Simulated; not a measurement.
NaNbO3 (R-3), computed twice by G0W0.

```yaml
crystal:
  lattice:
    - [2.66750, 1.54008, 5.20367]
    - [-2.66750, 1.54008, 5.20367]
    - [0.00000, -3.08016, 5.20367]
  atoms:
    - { symbol: Na, position: [0.35824, 0.35824, 0.35824] }
    - { symbol: Na, position: [0.64176, 0.64176, 0.64176] }
    - { symbol: Nb, position: [0.14957, 0.14957, 0.14957] }
    - { symbol: Nb, position: [0.85043, 0.85043, 0.85043] }
    - { symbol: O, position: [0.55986, 0.97131, 0.18322] }
    - { symbol: O, position: [0.18322, 0.55986, 0.97131] }
    - { symbol: O, position: [0.97131, 0.18322, 0.55986] }
    - { symbol: O, position: [0.44014, 0.02869, 0.81678] }
    - { symbol: O, position: [0.81678, 0.44014, 0.02869] }
    - { symbol: O, position: [0.02869, 0.81678, 0.44014] }
```

Geometry: measured cell, ions relaxed with LDA. The runs that relaxed it are not among those shown. PAW set soft_2, made with PBE.

The first (start LDA, 4×4×4 mesh, 115 empty bands, screening to 54 eV; 1 × NVIDIA H100 80GB HBM3 (shared by 6 runs) with 3 threads of AMD EPYC 7R13 (Zen 3), shared host) gave, on its mesh: starting gap 4.13 eV, G0W0 gap 6.22 eV, RPA ε∞ (mean) 3.92, 11 s.

The second gave: starting gap 4.13 eV, G0W0 gap 6.09 eV, RPA ε∞ (mean) 3.90, 30 s.

Q: What was changed in the input? Choose among start, files, mesh, bands and cutoff, frequency model or another key.

Changed: empty bands from 115 to 326 and screening cutoff (eV) from 54 to 108. The starting gap stayed, which rules out the functional and points to the GW step. Other changes could give like numbers; this is the one that was made.

Limits: not at the basis limit; no spin-orbit coupling.

[Paths, hosts, dates, memory and timing lines, banners, echoed tables and standing remarks are left out of the program output.]

[Logs are printed without paths, hosts, clocks, repeated set-up lines and the standing remarks that a program may print on its own settings, such as how far it seeks lower states.]

[Runs of the session that timed out or met a known fault of the program may be left out.]

[Cells called generated may have been cut or substituted from an entry of the Crystallography Open Database or the Materials Project.]

[Hosts, paths, dates, database ids (printed as entryN), source tags and the programs' standing remarks are cut or masked in the printed files.]
